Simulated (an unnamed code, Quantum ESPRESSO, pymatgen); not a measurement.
## ZnF2: a ladder of relaxations against experiment

The experiment: a structure determination of ZnF2 (doi:10.1107/S0108768100017353, 2001; from the Crystallography Open Database) gives coordinates of symmetry P4_2/mnm and, in the standard setting, a = 4.7038 Å, c = 3.1336 Å, at 293 K. Of 2 other database entries left by a screen for date, conditions and known doubts (one for each paper, copies merged, outliers from papers on other subjects dropped), 2 agree within 0.3 % on the edges; their volumes differ by 0.0 to +0.1 %. The calculations give a static lattice, without the thermal and zero-point expansion that the measured cell holds, so a cell somewhat smaller than measured can be the better one. How near does each level of theory come, and at what cost?

Method: plane-wave DFT, scalar-relativistic, without spin-orbit coupling; levels PBE, LDA, PBEsol, RPBE, PBE-D3(BJ) and PBE-D4, program as each step says, in the unnamed code.

This is a report of a sequence of runs, with most program output left out.

**1. Starting point**

Symmetry: P4_2/mnm, No. 136, tetragonal system. Conventional cell: a = 4.704 Å, b = 4.704 Å, c = 3.134 Å, α = 90.00°, β = 90.00°, γ = 90.00°. Nearest to Zn lie 6 F at 2.02 to 2.04 Å. Nearest to F lie 3 Zn at 2.02 to 2.04 Å. Farther neighbours and most contacts between anions are not listed.

Coordinates:

```cif
data_structure
_symmetry_space_group_name_H-M 'P 1'
_symmetry_Int_Tables_number 1
_cell_length_a 4.7038
_cell_length_b 4.7038
_cell_length_c 3.1336
_cell_angle_alpha 90.000
_cell_angle_beta 90.000
_cell_angle_gamma 90.000
_cell_volume 69.33
loop_
_atom_site_label
_atom_site_type_symbol
_atom_site_fract_x
_atom_site_fract_y
_atom_site_fract_z
_atom_site_occupancy
Zn1 Zn 0.00000 0.00000 0.00000 1
Zn2 Zn 0.50000 0.50000 0.50000 1
F3 F 0.30350 0.30350 0.00000 1
F4 F 0.19650 0.80350 0.50000 1
F5 F 0.69650 0.69650 0.00000 1
F6 F 0.80350 0.19650 0.50000 1
```

**2. PBE, the base run**

The work starts with PBE at the base settings of this series. The cutoff is 420 eV.

input.yaml

```yaml
crystal:
  lattice:
    - [4.7038, 0.0, 0.0]
    - [0.0, 4.7038, 0.0]
    - [0.0, 0.0, 3.1336]
  atoms:
    - { symbol: Zn, position: [0.0, 0.0, 0.0] }
    - { symbol: Zn, position: [0.5, 0.5, 0.5] }
    - { symbol: F, position: [0.3035, 0.3035, 0.0] }
    - { symbol: F, position: [0.1965, 0.8035, 0.5] }
    - { symbol: F, position: [0.6965, 0.6965, 0.0] }
    - { symbol: F, position: [0.8035, 0.1965, 0.5] }
kpoints:
  mp_grid: { grid: [6, 6, 9] }
scf:
  occupations: { method: fermi_dirac, width: 0.05 }
hamiltonian:
  xc: pbe
  pseudopotentials: { kind: paw, paw: { folder: soft_1 } }
relax:
  f_tol: 0.01
  max_steps: 60
  cell: { stress_tol: 0.02 }
output:
  forces: true
  stress: true
  write_density: true
  write_potential: true
  elf: true
  volumetric_format: npy
```

Started as:

```
dft run input.yaml --threads 4 --pin off --max-ram 10240MiB --backend cpu --events-out ev --progress --plain --runs-dir out
```

It took 17 s on 4 threads of Arm Neoverse V2, shared host; peak memory 0.42 GiB.

Step by step:

```
step  energy less that of the first step (eV)  largest force component (eV/Å)  pressure (GPa)  volume (Å³)
   1                                   0.0000                          0.0301            6.10        69.33
   2                                  -0.0424                          0.0005            2.89        71.08
   3                                  -0.0526                          0.0153            0.18        72.75
   4                                  -0.0524                          0.0008            0.00        72.90
   5                                  -0.0524                          0.0003            0.00        72.91
   6                                  -0.0523                          0.0000            0.00        72.92
  7*                                  -0.0680                          0.0002            0.35        72.92
   8                                  -0.0675                          0.0010            0.06        73.15
   9                                  -0.0674                          0.0001            0.00        73.19
 10*                                  -0.0684                          0.0001            0.01        73.19
```

Relaxation steps marked * repeat the geometry before them on a plane-wave basis chosen anew for their cell, so energy and pressure can jump there.

The run keeps the 16 symmetry operations that it works with, so distortions that break them were not tested.

| conventional cell, symmetrised | before | after | change |
| --- | --- | --- | --- |
| a (Å) | 4.704 | 4.801 | +2.1 % |
| b (Å) | 4.704 | 4.801 | +2.1 % |
| c (Å) | 3.134 | 3.175 | +1.3 % |
| volume (Å³/atom) | 11.56 | 12.20 | +5.6 % |

Final coordinates:

```cif
data_structure
_symmetry_space_group_name_H-M 'P 1'
_symmetry_Int_Tables_number 1
_cell_length_a 4.8013
_cell_length_b 4.8013
_cell_length_c 3.1750
_cell_angle_alpha 90.000
_cell_angle_beta 90.000
_cell_angle_gamma 90.000
_cell_volume 73.19
loop_
_atom_site_label
_atom_site_type_symbol
_atom_site_fract_x
_atom_site_fract_y
_atom_site_fract_z
_atom_site_occupancy
Zn1 Zn 0.00000 0.00000 0.00000 1
Zn2 Zn 0.50000 0.50000 0.50000 1
F3 F 0.30440 0.30440 0.00000 1
F4 F 0.19560 0.80440 0.50000 1
F5 F 0.69560 0.69560 0.00000 1
F6 F 0.80440 0.19560 0.50000 1
```

Conventional cell: a = 4.8012 Å (+2.07 %), c = 3.1750 Å (+1.32 %); volume 12.198 Å³ an atom.

PBE: volume error +5.6 %.

Valence density in the ab plane at fractional z = 0.000, with atoms of Zn and F within 0.2 Å of it. It is the smooth field of the valence electrons, not physical close to the nuclei.

Values in e/Å³, 13 rows by 14 columns, each cell a mean:
```
18  5  1  0  0  0  0  0  0  0  0  0  2 10
 2  1  0  0  0  0  0  0  0  1  1  0  1  1
 0  0  0  0  0  0  0  0  1  4  4  2  0  0
 0  0  0  0  0  0  0  1  3 11 11  4  1  0
 0  0  0  0  0  0  0  0  2  7  7  3  0  0
 0  0  0  0  0  0  0  0  1  2  2  1  0  0
 0  0  0  0  1  0  0  0  0  0  0  0  0  0
 0  0  1  2  4  3  1  0  0  0  0  0  0  0
 0  0  1  6 12  7  2  0  0  0  0  0  0  0
 0  0  1  5  9  5  1  0  0  0  0  0  0  0
 1  0  1  1  2  1  0  0  0  0  0  0  0  1
 7  2  1  0  0  0  0  0  0  0  0  0  1  4
34  9  1  0  0  0  0  0  0  0  0  0  2 19
```
Columns run along a (4.8 Å), rows up along b (4.8 Å). Atoms in or near the plane, at fractional coordinates: Zn at (0.00, 0.00), F at (0.30, 0.30), F at (0.70, 0.70).

Electrostatic potential energy in the ab plane at fractional z = 0.000, with atoms of Zn and F within 0.2 Å of it. With pseudopotentials it is smooth inside the atoms' cores, unlike the true potential.

Ten even steps from '0' (-54 eV) to '9' (11 eV), each cell a mean:
```
01589999999730
35899999998864
88999999744688
99999999522499
99999999623699
99999999877999
99998999999999
99964589999999
99731279999999
99732389999999
67876799999986
13699999999851
00589999999730
```
Columns run along a (4.8 Å; values clipped at the 3rd and 97th percentile), rows up along b (4.8 Å). Atoms in or near the plane, at fractional coordinates: Zn at (0.00, 0.00), F at (0.30, 0.30), F at (0.70, 0.70).

**3. LDA**

The local density approximation comes next; it usually gives cells that are too small.

input.yaml, as its differences from that of step 2:

```diff
@@ -17,4 +17,4 @@
 hamiltonian:
-  xc: pbe
-  pseudopotentials: { kind: paw, paw: { folder: soft_1 } }
+  xc: lda
+  pseudopotentials: { kind: paw, paw: { folder: soft_1 }, xc_functional: pbe }
 relax:
@@ -26,5 +26 @@
   stress: true
-  write_density: true
-  write_potential: true
-  elf: true
-  volumetric_format: npy
```

It took 9.8 s on 4 threads; peak memory 0.41 GiB.

The PAW files were generated with PBE; the program regenerates their frozen core and local potential for this functional.

Conventional cell: a = 4.6308 Å (-1.55 %), c = 3.0877 Å (-1.46 %); volume 11.036 Å³ an atom.

LDA: volume error -4.5 %, against +5.6 % for PBE; the edges move by 3.55 % at most.

**4. PBEsol**

PBEsol weakens the gradient correction of PBE to suit densely packed solids, so it should fall between LDA and PBE.

input.yaml, as its differences from that of step 3:

```diff
@@ -17,3 +17,3 @@
 hamiltonian:
-  xc: lda
+  xc: pbesol
   pseudopotentials: { kind: paw, paw: { folder: soft_1 }, xc_functional: pbe }
```

Run time: 11 s. Hardware: 4 threads; peak memory 0.41 GiB; 41 s of CPU time.

Conventional cell: a = 4.7187 Å (+0.32 %), c = 3.1291 Å (-0.14 %); volume 11.612 Å³ an atom.

PBEsol: volume error +0.5 %, against +5.6 % for PBE; the edges move by 1.72 % at most.

**5. RPBE**

RPBE strengthens the exchange enhancement, which loosens bonds further than PBE does.

input.yaml, as its differences from that of step 4:

```diff
@@ -17,4 +17,4 @@
 hamiltonian:
-  xc: pbesol
-  pseudopotentials: { kind: paw, paw: { folder: soft_1 }, xc_functional: pbe }
+  xc: rpbe
+  pseudopotentials: { kind: paw, paw: { folder: soft_1 } }
 relax:
```

Run time: 16 s. Hardware: 4 threads; peak memory 0.42 GiB.

Conventional cell: a = 4.8978 Å (+4.12 %), c = 3.2076 Å (+2.36 %); volume 12.824 Å³ an atom.

RPBE: volume error +11.0 %, against +5.6 % for PBE; the edges move by 2.01 % at most.

**6. LDA (QE, GBRV)**

Another program, Quantum ESPRESSO, with other potentials tests how much of the LDA result belongs to the implementation.

pw.in

```
&control
  calculation = 'vc-relax'
  pseudo_dir = './'
  outdir = './tmp'
  disk_io = 'none'
  tstress = .true.
  tprnfor = .true.
  forc_conv_thr = 3.89e-04
  etot_conv_thr = 1.0e-4
  nstep = 60
/
&system
  ibrav = 0
  nat = 6
  ntyp = 2
  ecutwfc = 40
  ecutrho = 240
  occupations = 'smearing'
  smearing = 'fd'
  degauss = 0.00367
/
&electrons
  conv_thr = 3.0e-08
  mixing_beta = 0.4
  electron_maxstep = 120
/
&ions
/
&cell
  press_conv_thr = 0.15
/
ATOMIC_SPECIES
  Zn 65.380 zn_lda_v1.uspp.F.UPF
  F 18.998 f_lda_v1.4.uspp.F.UPF
CELL_PARAMETERS angstrom
  4.70380000 0.00000000 0.00000000
  0.00000000 4.70380000 0.00000000
  0.00000000 0.00000000 3.13360000
ATOMIC_POSITIONS crystal
  Zn 0.00000000 0.00000000 0.00000000
  Zn 0.50000000 0.50000000 0.50000000
  F 0.30350000 0.30350000 0.00000000
  F 0.19650000 0.80350000 0.50000000
  F 0.69650000 0.69650000 0.00000000
  F 0.80350000 0.19650000 0.50000000
K_POINTS automatic
  6 6 9 0 0 0
```

Started as:

```
OMP_NUM_THREADS=1 mpirun -n 4 pw.x -nk 4 -in pw.in > pw.x.log
```

Conventional cell: a = 4.6297 Å (-1.58 %), c = 3.0938 Å (-1.27 %); volume 11.052 Å³ an atom.

The last calculation, on a fresh basis, leaves -0.18 GPa. That residue limits the comparison, and a cutoff test may show a larger error.

LDA (QE, GBRV): volume error -4.4 %, against -4.5 % for LDA; the edges move by 0.19 % at most.

**7. PBE-D3(BJ)**

A dispersion term is added to PBE, to see how much it pulls the cell in.

input.yaml, as its differences from that of step 5:

```diff
@@ -17,4 +17,5 @@
 hamiltonian:
-  xc: rpbe
+  xc: pbe
   pseudopotentials: { kind: paw, paw: { folder: soft_1 } }
+  dispersion: d3bj
 relax:
```

Started as:

```
dft run input.yaml --threads 4 --pin off --max-ram 10240MiB --backend cpu --events-out ev --progress --plain --runs-dir out
```

Elapsed: 10 s, on 4 threads; peak memory 0.42 GiB; 38 s of CPU time.

Conventional cell: a = 4.7591 Å (+1.18 %), c = 3.1702 Å (+1.17 %); volume 11.967 Å³ an atom.

PBE-D3(BJ): volume error +3.6 %, against +5.6 % for PBE; the edges move by 0.88 % at most.

**8. PBE-D4**

A dispersion term is added to PBE, to see how much it pulls the cell in. D4 scales its coefficients with the atomic charges, which D3 doesn't.

input.yaml, as its differences from that of step 7:

```diff
@@ -19,3 +19,3 @@
   pseudopotentials: { kind: paw, paw: { folder: soft_1 } }
-  dispersion: d3bj
+  dispersion: d4
 relax:
```

Elapsed: 11 s, on 4 threads; peak memory 0.41 GiB.

Conventional cell: a = 4.7599 Å (+1.19 %), c = 3.1695 Å (+1.15 %); volume 11.968 Å³ an atom.

PBE-D4: volume error +3.6 %, against +5.6 % for PBE; the edges move by 0.86 % at most.

**9. All runs together**

```csv
run,Δa (%),Δc (%),c/a,ΔV (%),largest atom shift from the start (Å),wall time
PBE,+2.07,+1.32,0.6613,+5.6,0.006,17 s
LDA,-1.55,-1.46,0.6668,-4.5,0.001,9.8 s
PBEsol,+0.32,-0.14,0.6631,+0.5,0.002,11 s
RPBE,+4.12,+2.36,0.6549,+11.0,0.016,16 s
"LDA (QE, GBRV)",-1.58,-1.27,0.6682,-4.4,0.002,—
PBE-D3(BJ),+1.18,+1.17,0.6661,+3.6,0.001,10 s
PBE-D4,+1.19,+1.15,0.6659,+3.6,0.001,11 s
```

The measured c/a is 0.6662. Shifts are changes of fractional coordinates times the final cell. The unnamed code times are on 4 threads of Arm Neoverse V2, shared host.

**10. Summary of results**

| Item | Value |
| --- | --- |
| measured volume | 11.556 Å³ an atom |
| range over the levels shown, base settings | -4.5 to +11.0 % |
| a, PBEsol | 4.7187 Å (measured 4.7038 Å) |
| c, PBEsol | 3.1291 Å (measured 3.1336 Å) |

**Reading.** Among the levels shown here at base settings, second runs of a level in another program or with other potentials apart, nearest the measured volume is PBEsol (+0.5 %) and furthest RPBE (+11.0 %). Thermal and zero-point motion add to the measured volume, from a few tenths of a percent in stiff or open networks to a few percent in soft salts, soft metals and crystals of the lightest elements, and a static lattice lacks it, so the fair target lies somewhat below the measured value, by an amount that wasn't calculated. The order among levels that lie close together is therefore not settled, and convergence was looked at for the base level at most. LDA and PBE bracket the measured volume, as they mostly do. Dispersion changes the volume by -2.0 points in PBE-D3(BJ) and -2.0 points in PBE-D4. LDA (QE, GBRV) lands +0.1 points from the LDA run in the unnamed code; its own cutoff and mesh weren't tested. Among the unnamed-code levels shown, wall times run from 9.8 s (LDA) to 17 s (PBE); they depend on the number of relaxation steps and on a shared host as well as on the functional. The series held 17 more runs that this account leaves out, of which 6 used unsound settings on purpose. Further levels at base settings are among them, so «nearest», «furthest» and the ranges hold for the levels shown alone.

[Logs are printed without paths, hosts, clocks, repeated set-up lines and the standing remarks that a program may print on its own settings, such as how far it seeks lower states.]

[Hosts, paths, dates, database ids (printed as entryN), source tags and the programs' standing remarks are cut or masked in the printed files.]

[Quantum ESPRESSO's closing line is left out.]

[This study's Quantum ESPRESSO runs used version 7.5.]
